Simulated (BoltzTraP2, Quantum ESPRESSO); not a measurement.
# Band extrema and thermoelectric coefficients of AgBr, part 3 of 4

Aim: where do the bands of AgBr have their extrema, how heavy are electrons and holes, and what Seebeck coefficient follows?

Quantum ESPRESSO 7.5; DFT LDA, scalar-relativistic, plane waves, PseudoDojo norm-conserving pseudopotentials.

So far, gap on the ground-state mesh (eV): step 2 (a first look on a coarse mesh) 0.375; step 3 (ground state) 0.375.

The database entry behind the starting cell differs from later determinations by our own check (about 0.6 % short of the room-temperature cell), so it need not match the best structure at ambient conditions.

### Step 4. Bands over the whole zone

A mesh of 20×20×20 points at fixed density shows where the extrema lie and feeds the interpolation.

nscf.in reads:

```
&CONTROL
  verbosity = 'high'
  calculation = 'nscf'
  prefix      = 'x'
  outdir      = './tmp'
  pseudo_dir  = './pseudo'
/
&SYSTEM
  nbnd = 21
  ibrav       = 0
  nat         = 2
  ntyp        = 2
  ecutwfc     = 86.0
  occupations = 'fixed'
/
&ELECTRONS
  diago_full_acc = .true.
  diago_thr_init = 1.0d-9
  conv_thr         = 1.0d-12
  mixing_beta      = 0.7
  electron_maxstep = 100
/
ATOMIC_SPECIES
 Ag    107.8682  Ag.upf
 Br     79.9040  Br.upf
CELL_PARAMETERS angstrom
     0.000000000    2.870150000    2.870150000
     2.870150000    0.000000000    2.870150000
     2.870150000    2.870150000    0.000000000
ATOMIC_POSITIONS crystal
 Ag     0.000000000   0.000000000   0.000000000
 Br     0.500000000   0.500000000   0.500000000
K_POINTS automatic
 20 20 20 0 0 0
```

Started as:

```bash
OMP_NUM_THREADS=1 mpirun -n 8 pw.x -nk 8 -in nscf.in > nscf.out
```

The program printed:

```text
[banner, memory and clock lines left out]
Program PWSCF v.7.5

     Atomic positions and unit cell read from directory:
     ./tmp/x.save/

     Message from routine setup:
     using ibrav=0 with symmetry is DISCOURAGED, use correct ibrav instead

     G-vector sticks info

     bravais-lattice index     =            0
     lattice parameter (alat)  =       7.6704  a.u.
     unit-cell volume          =     319.1100 (a.u.)^3
     number of atoms/cell      =            2
     number of atomic types    =            2
     number of electrons       =        26.00
     number of Kohn-Sham states=           21
     kinetic-energy cutoff     =      86.0000  Ry
     charge density cutoff     =     344.0000  Ry
     Exchange-correlation= SLA  PW   NOGX NOGC
                           (   1   4   0   0   0   0   0)

     celldm(1)=   7.670408  celldm(2)=   0.000000  celldm(3)=   0.000000
     celldm(4)=   0.000000  celldm(5)=   0.000000  celldm(6)=   0.000000

     crystal axes: (cart. coord. in units of alat)
               a(1) = (   0.000000   0.707107   0.707107 )
               a(2) = (   0.707107   0.000000   0.707107 )
               a(3) = (   0.707107   0.707107   0.000000 )

     reciprocal axes: (cart. coord. in units 2 pi/alat)
               b(1) = ( -0.707107  0.707107  0.707107 )
               b(2) = (  0.707107 -0.707107  0.707107 )
               b(3) = (  0.707107  0.707107 -0.707107 )

     PseudoPot. # 1 for Ag read from file:
     ./pseudo/Ag.upf
     Pseudo is Norm-conserving + core correction, Zval = 19.0
     Using radial grid of 1484 points,  6 beta functions with:
                l(1) =   0
                l(2) =   0
                l(3) =   1
                l(4) =   1
                l(5) =   2
                l(6) =   2

     PseudoPot. # 2 for Br read from file:
     ./pseudo/Br.upf
     Pseudo is Norm-conserving + core correction, Zval =  7.0
     Using radial grid of 1084 points,  6 beta functions with:
                l(1) =   0
                l(2) =   0
                l(3) =   1
                l(4) =   1
                l(5) =   2
                l(6) =   2

     atomic species   valence    mass     pseudopotential
     Ag               19.00   107.86820     Ag( 1.00)
     Br                7.00    79.90400     Br( 1.00)

     48 Sym. Ops., with inversion, found

   Cartesian axes

     site n.     atom                  positions (alat units)
         1        Ag     tau(   1) = (   0.0000000   0.0000000   0.0000000  )
         2        Br     tau(   2) = (   0.7071068   0.7071068   0.7071068  )

   Crystallographic axes

     site n.     atom                  positions (cryst. coord.)
         1        Ag     tau(   1) = (  0.0000000  0.0000000  0.0000000  )
         2        Br     tau(   2) = (  0.5000000  0.5000000  0.5000000  )

     number of k points=   256
                       cart. coord. in units 2pi/alat
        k(    1) = (   0.0000000   0.0000000   0.0000000), wk =   0.0002500
        k(    2) = (   0.0353553   0.0353553  -0.0353553), wk =   0.0020000
        k(    3) = (   0.0707107   0.0707107  -0.0707107), wk =   0.0020000
        k(    4) = (   0.1060660   0.1060660  -0.1060660), wk =   0.0020000
        k(    5) = (   0.1414214   0.1414214  -0.1414214), wk =   0.0020000
        k(    6) = (   0.1767767   0.1767767  -0.1767767), wk =   0.0020000
        [...]

                       cryst. coord.
        k(    1) = (   0.0000000   0.0000000   0.0000000), wk =   0.0002500
        k(    2) = (  -0.0000000  -0.0000000   0.0500000), wk =   0.0020000
        k(    3) = (  -0.0000000  -0.0000000   0.1000000), wk =   0.0020000
        k(    4) = (   0.0000000   0.0000000   0.1500000), wk =   0.0020000
        k(    5) = (  -0.0000000  -0.0000000   0.2000000), wk =   0.0020000
        k(    6) = (   0.0000000   0.0000000   0.2500000), wk =   0.0020000
        [...]

     Dense  grid:    34333 G-vectors     FFT dimensions: (  45,  45,  45)

     Dynamical RAM for                 wfc:       1.38 MB

     Dynamical RAM for     wfc (w. buffer):       1.38 MB

     Dynamical RAM for           str. fact:       1.05 MB

     Dynamical RAM for           local pot:       0.00 MB

     Dynamical RAM for          nlocal pot:       2.36 MB

     Dynamical RAM for                qrad:       2.98 MB

     Dynamical RAM for          rho,v,vnew:       3.66 MB

     Dynamical RAM for           G-vectors:       2.23 MB

     Dynamical RAM for          h,s,v(r/c):       0.08 MB

     Dynamical RAM for          <psi|beta>:       0.01 MB

     Dynamical RAM for                 psi:       2.75 MB

     Dynamical RAM for                hpsi:       2.75 MB

     Dynamical RAM for      wfcinit/wfcrot:       2.76 MB

     The potential is recalculated from file :
     ./tmp/x.save/charge-density

     Starting wfcs are   14 randomized atomic wfcs +    7 random wfcs

     Band Structure Calculation
     Davidson diagonalization with overlap

     Computing kpt #:     1  of    32 on this pool

     Computing kpt #:     2  of    32 on this pool

     Computing kpt #:     3  of    32 on this pool

     Computing kpt #:     4  of    32 on this pool

     Computing kpt #:     5  of    32 on this pool

     Computing kpt #:     6  of    32 on this pool

     Computing kpt #:     7  of    32 on this pool

     Computing kpt #:     8  of    32 on this pool

     Computing kpt #:     9  of    32 on this pool

     Computing kpt #:    10  of    32 on this pool

     Computing kpt #:    11  of    32 on this pool

     Computing kpt #:    12  of    32 on this pool

     Computing kpt #:    13  of    32 on this pool

     Computing kpt #:    14  of    32 on this pool

     Computing kpt #:    15  of    32 on this pool

     Computing kpt #:    16  of    32 on this pool

[...]
Computing kpt #:    25  of    32 on this pool

     Computing kpt #:    26  of    32 on this pool

     Computing kpt #:    27  of    32 on this pool

     Computing kpt #:    28  of    32 on this pool

     Computing kpt #:    29  of    32 on this pool

     Computing kpt #:    30  of    32 on this pool

     Computing kpt #:    31  of    32 on this pool

     Computing kpt #:    32  of    32 on this pool

     ethr =  1.00E-09,  avg # of iterations = 24.3

     End of band structure calculation

          k = 0.0000 0.0000 0.0000 (  4285 PWs)   bands (ev):

   -82.0869 -45.6776 -45.6776 -45.6776  -7.2254   5.0632   5.0632   5.0642
     5.0642   5.0642   5.9860   5.9860   5.9860   8.2934  17.7742  17.7742
    17.7742  18.8417  19.4453  19.4453  19.4453

          k = 0.0354 0.0354-0.0354 (  4282 PWs)   bands (ev):

   -82.0869 -45.6776 -45.6776 -45.6776  -7.2152   4.9760   4.9760   5.0234
     5.0714   5.0714   5.8675   6.0848   6.0848   8.4768  17.3717  17.7370
    17.7370  19.0570  19.1587  19.1587  19.6261

          k = 0.0707 0.0707-0.0707 (  4312 PWs)   bands (ev):

   -82.0869 -45.6778 -45.6776 -45.6776  -7.1854   4.7835   4.7835   4.8588
     5.0928   5.0928   5.6591   6.3112   6.3112   8.9199  16.6962  17.5417
    17.5417  18.8052  18.8052  19.0534  20.3212

          k = 0.1061 0.1061-0.1061 (  4309 PWs)   bands (ev):

   -82.0869 -45.6779 -45.6776 -45.6776  -7.1383   4.5277   4.5649   4.5649
     5.1265   5.1265   5.5470   6.5842   6.5842   9.4714  16.0199  17.0987
    17.0987  18.7504  18.7504  18.9464  21.2236

     [... levels at further points cut ...]
          k =-0.7071 0.3536 0.0000 (  4284 PWs)   bands (ev):

   -82.0869 -45.6787 -45.6787 -45.6783  -6.7089   3.6599   3.9111   3.9111
     5.4877   5.4890   5.5896   5.5896   6.3197  11.5173  14.8352  15.4324
    15.4324  20.5876  20.5876  22.8513  23.7228

     highest occupied, lowest unoccupied level (ev):     7.9180    8.2934

     XML data file, pseudopotentials, collected wavefunctions
```

Run time: 51 s. Hardware: 8 MPI ranks of Arm Neoverse N1, shared host; peak memory 0.08 GiB.

Numbers from this step:

| Item | Value |
| --- | --- |
| gap on the band mesh | 0.3753 eV |

### Step 5. Curvature at the band edges

The curvature is taken from levels at small steps around each extremum, in 13 directions and at two step lengths.

bands.in, as its differences from nscf.in of step 4:

```diff
@@ -2,3 +2,3 @@
   verbosity = 'high'
-  calculation = 'nscf'
+  calculation = 'bands'
   prefix      = 'x'
@@ -32,3 +32,12 @@
  Br     0.500000000   0.500000000   0.500000000
-K_POINTS automatic
- 20 20 20 0 0 0
+K_POINTS crystal
+ 159
+   0.000000000  0.000000000  0.000000000 1
+   0.000000000  0.003654388  0.003654388 1
+   0.003654388  0.000000000  0.003654388 1
+   0.003654388  0.003654388  0.000000000 1
+   0.002584043  0.002584043  0.005168086 1
+  -0.002584043  0.002584043  0.000000000 1
+   0.002584043  0.005168086  0.002584043 1
+  -0.002584043  0.000000000  0.002584043 1
+      [... 151 more points cut here ...]
```

Started as:

```bash
OMP_NUM_THREADS=1 mpirun -n 8 pw.x -nk 8 -in bands.in > bands.out
```

The program printed:

```text
[banner, memory and clock lines left out]
Program PWSCF v.7.5

     Atomic positions and unit cell read from directory:
     ./tmp/x.save/

     Message from routine setup:
     using ibrav=0 with symmetry is DISCOURAGED, use correct ibrav instead

     G-vector sticks info

     bravais-lattice index     =            0
     lattice parameter (alat)  =       7.6704  a.u.
     unit-cell volume          =     319.1100 (a.u.)^3
     number of atoms/cell      =            2
     number of atomic types    =            2
     number of electrons       =        26.00
     number of Kohn-Sham states=           21
     kinetic-energy cutoff     =      86.0000  Ry
     charge density cutoff     =     344.0000  Ry
     Exchange-correlation= SLA  PW   NOGX NOGC
                           (   1   4   0   0   0   0   0)

     celldm(1)=   7.670408  celldm(2)=   0.000000  celldm(3)=   0.000000
     celldm(4)=   0.000000  celldm(5)=   0.000000  celldm(6)=   0.000000

     crystal axes: (cart. coord. in units of alat)
               a(1) = (   0.000000   0.707107   0.707107 )
               a(2) = (   0.707107   0.000000   0.707107 )
               a(3) = (   0.707107   0.707107   0.000000 )

     reciprocal axes: (cart. coord. in units 2 pi/alat)
               b(1) = ( -0.707107  0.707107  0.707107 )
               b(2) = (  0.707107 -0.707107  0.707107 )
               b(3) = (  0.707107  0.707107 -0.707107 )

     PseudoPot. # 1 for Ag read from file:
     ./pseudo/Ag.upf
     Pseudo is Norm-conserving + core correction, Zval = 19.0
     Using radial grid of 1484 points,  6 beta functions with:
                l(1) =   0
                l(2) =   0
                l(3) =   1
                l(4) =   1
                l(5) =   2
                l(6) =   2

     PseudoPot. # 2 for Br read from file:
     ./pseudo/Br.upf
     Pseudo is Norm-conserving + core correction, Zval =  7.0
     Using radial grid of 1084 points,  6 beta functions with:
                l(1) =   0
                l(2) =   0
                l(3) =   1
                l(4) =   1
                l(5) =   2
                l(6) =   2

     atomic species   valence    mass     pseudopotential
     Ag               19.00   107.86820     Ag( 1.00)
     Br                7.00    79.90400     Br( 1.00)

     48 Sym. Ops., with inversion, found

   Cartesian axes

     site n.     atom                  positions (alat units)
         1        Ag     tau(   1) = (   0.0000000   0.0000000   0.0000000  )
         2        Br     tau(   2) = (   0.7071068   0.7071068   0.7071068  )

   Crystallographic axes

     site n.     atom                  positions (cryst. coord.)
         1        Ag     tau(   1) = (  0.0000000  0.0000000  0.0000000  )
         2        Br     tau(   2) = (  0.5000000  0.5000000  0.5000000  )

     number of k points=   159
                       cart. coord. in units 2pi/alat
        k(    1) = (   0.0000000   0.0000000   0.0000000), wk =   0.0125786
        k(    2) = (   0.0051681  -0.0000000   0.0000000), wk =   0.0125786
        k(    3) = (  -0.0000000   0.0051681   0.0000000), wk =   0.0125786
        k(    4) = (   0.0000000  -0.0000000   0.0051681), wk =   0.0125786
        k(    5) = (   0.0036544   0.0036544   0.0000000), wk =   0.0125786
        k(    6) = (   0.0036544  -0.0036544   0.0000000), wk =   0.0125786
        [...]

                       cryst. coord.
        k(    1) = (   0.0000000   0.0000000   0.0000000), wk =   0.0125786
        k(    2) = (   0.0000000   0.0036544   0.0036544), wk =   0.0125786
        k(    3) = (   0.0036544   0.0000000   0.0036544), wk =   0.0125786
        k(    4) = (   0.0036544   0.0036544   0.0000000), wk =   0.0125786
        k(    5) = (   0.0025840   0.0025840   0.0051681), wk =   0.0125786
        k(    6) = (  -0.0025840   0.0025840   0.0000000), wk =   0.0125786
        [...]

     Dense  grid:    34333 G-vectors     FFT dimensions: (  45,  45,  45)

     Dynamical RAM for                 wfc:       1.38 MB

     Dynamical RAM for     wfc (w. buffer):       1.38 MB

     Dynamical RAM for           str. fact:       1.05 MB

     Dynamical RAM for           local pot:       0.00 MB

     Dynamical RAM for          nlocal pot:       2.36 MB

     Dynamical RAM for                qrad:       2.98 MB

     Dynamical RAM for          rho,v,vnew:       3.66 MB

     Dynamical RAM for           G-vectors:       2.23 MB

     Dynamical RAM for          h,s,v(r/c):       0.08 MB

     Dynamical RAM for          <psi|beta>:       0.01 MB

     Dynamical RAM for                 psi:       2.75 MB

     Dynamical RAM for                hpsi:       2.75 MB

     Dynamical RAM for      wfcinit/wfcrot:       2.76 MB

     The potential is recalculated from file :
     ./tmp/x.save/charge-density

     Starting wfcs are   14 randomized atomic wfcs +    7 random wfcs

     Band Structure Calculation
     Davidson diagonalization with overlap

     Computing kpt #:     1  of    20 on this pool

     Computing kpt #:     2  of    20 on this pool

     Computing kpt #:     3  of    20 on this pool

     Computing kpt #:     4  of    20 on this pool

     Computing kpt #:     5  of    20 on this pool

     Computing kpt #:     6  of    20 on this pool

     Computing kpt #:     7  of    20 on this pool

     Computing kpt #:     8  of    20 on this pool

     Computing kpt #:     9  of    20 on this pool

     Computing kpt #:    10  of    20 on this pool

     Computing kpt #:    11  of    20 on this pool

     Computing kpt #:    12  of    20 on this pool

     Computing kpt #:    13  of    20 on this pool

     Computing kpt #:    14  of    20 on this pool

     Computing kpt #:    15  of    20 on this pool

     Computing kpt #:    16  of    20 on this pool

     Computing kpt #:    17  of    20 on this pool

     Computing kpt #:    18  of    20 on this pool

     Computing kpt #:    19  of    20 on this pool

     Computing kpt #:    20  of    20 on this pool

     ethr =  1.00E-09,  avg # of iterations = 21.1

     End of band structure calculation

          k = 0.0000 0.0000 0.0000 (  4285 PWs)   bands (ev):

   -82.0869 -45.6776 -45.6776 -45.6776  -7.2254   5.0632   5.0632   5.0642
     5.0642   5.0642   5.9860   5.9860   5.9860   8.2934  17.7742  17.7742
    17.7742  18.8417  19.4453  19.4453  19.4453

          k = 0.0052-0.0000 0.0000 (  4285 PWs)   bands (ev):

   -82.0869 -45.6776 -45.6776 -45.6776  -7.2253   5.0619   5.0632   5.0641
     5.0641   5.0642   5.9861   5.9861   5.9864   8.2948  17.7716  17.7733
    17.7733  18.8448  19.4375  19.4468  19.4468

          k =-0.0000 0.0052 0.0000 (  4285 PWs)   bands (ev):

   -82.0869 -45.6776 -45.6776 -45.6776  -7.2253   5.0619   5.0632   5.0641
     5.0641   5.0642   5.9861   5.9861   5.9864   8.2948  17.7716  17.7733
    17.7733  18.8448  19.4375  19.4468  19.4468

          k = 0.0000-0.0000 0.0052 (  4285 PWs)   bands (ev):

   -82.0869 -45.6776 -45.6776 -45.6776  -7.2253   5.0619   5.0632   5.0641
     5.0641   5.0642   5.9861   5.9861   5.9864   8.2948  17.7716  17.7733
    17.7733  18.8448  19.4375  19.4468  19.4468

     [... levels at further points cut ...]
          k =-0.3237-0.3834 0.3237 (  4312 PWs)   bands (ev):

   -82.0869 -45.6793 -45.6779 -45.6779  -6.7698   2.5806   3.6992   3.7080
     5.3745   5.3816   5.7185   7.8527   7.8762  11.5060  13.8963  14.5728
    14.8607  19.9116  21.1441  21.1515  22.1829

     XML data file, pseudopotentials, collected wavefunctions
```

Run time: 31 s. Hardware: 8 MPI ranks; peak memory 0.08 GiB.

This step gave:

| Quantity | Value |
| --- | --- |
| gap | 0.3753 eV |
| least direct gap at the extrema | 2.307 eV |

Principal masses from central differences at 0.008 and 0.03 1/Å; none where several bands meet, where no mass tensor could be fitted or where the gap at the point is too small for a parabola; 0.04 and 0.08 1/Å away from Γ, where the plane-wave count jumps with k. Band extrema:

| band | point | k1 | k2 | k3 | valleys in the zone | degeneracy | E - E_VBM (eV) | direct gap there (eV) | m1 (m_e) | m2 (m_e) | m3 (m_e) | DOS mass of one valley (m_e) | conductivity mass (m_e) | non-parabolicity (1/eV) |
| --- | --- | --- | --- | --- | --- | --- | --- | --- | --- | --- | --- | --- | --- | --- |
| conduction | Γ | 0 | 0 | 0 | 1 | 1 | 0.3753 | 2.307 | 0.174 | 0.174 | 0.174 | 0.174 | 0.174 | - |
| conduction | X | 0 | 0.5 | 0.5 | 3 | 1 | 1.344 | 3.684 | 0.304 | 0.304 | 0.457 | 0.348 | 0.342 | - |
| valence | L | 0 | 0 | 0.5 | 4 | 2 | 0 | 3.499 | - | - | - | - | - | - |

Cartesian directions of the cell. Directional masses, by row:

| band | point | branch from the edge | offset from the edge (eV) | m along 100 (m_e) | m along 010 (m_e) | m along 001 (m_e) | m along 110 (m_e) | m along 101 (m_e) | m along 011 (m_e) | m along 111 (m_e) |
| --- | --- | --- | --- | --- | --- | --- | --- | --- | --- | --- |
| conduction | Γ | 1 | 0 | 0.174 | 0.174 | 0.174 | 0.174 | 0.174 | 0.174 | 0.174 |
| conduction | X | 1 | 0 | 0.457 | 0.303 | 0.303 | 0.365 | 0.365 | 0.304 | 0.342 |
| valence | L | 1 | 0 | 4.29 | 4.29 | 4.29 | 0.965 | 0.87 | 0.87 | 0.578 |
| valence | L | 2 | 0 | 0.274 | 0.274 | 0.274 | 0.503 | 0.278 | 0.278 | 0.365 |

Band alignment, in eV, zero at the valence-band maximum:

|  | energy (eV) |
| --- | --- |
| conduction Γ | 0.38 |
| conduction X | 1.34 |
| valence L | 0.00 |
| valence L | 0.00 |

The refined gap is 0.375 eV, within a few meV of the value on the ground-state mesh.

(Part 3 of 4 ends here.)

[Launcher and loader lines and one remark on files are left out of these logs.]

[Logs are printed without paths, hosts, clocks, repeated set-up lines and the standing remarks that a program may print on its own settings, such as how far it seeks lower states.]

[Hosts, paths, dates, database ids (printed as entryN), source tags and the programs' standing remarks are cut or masked in the printed files.]
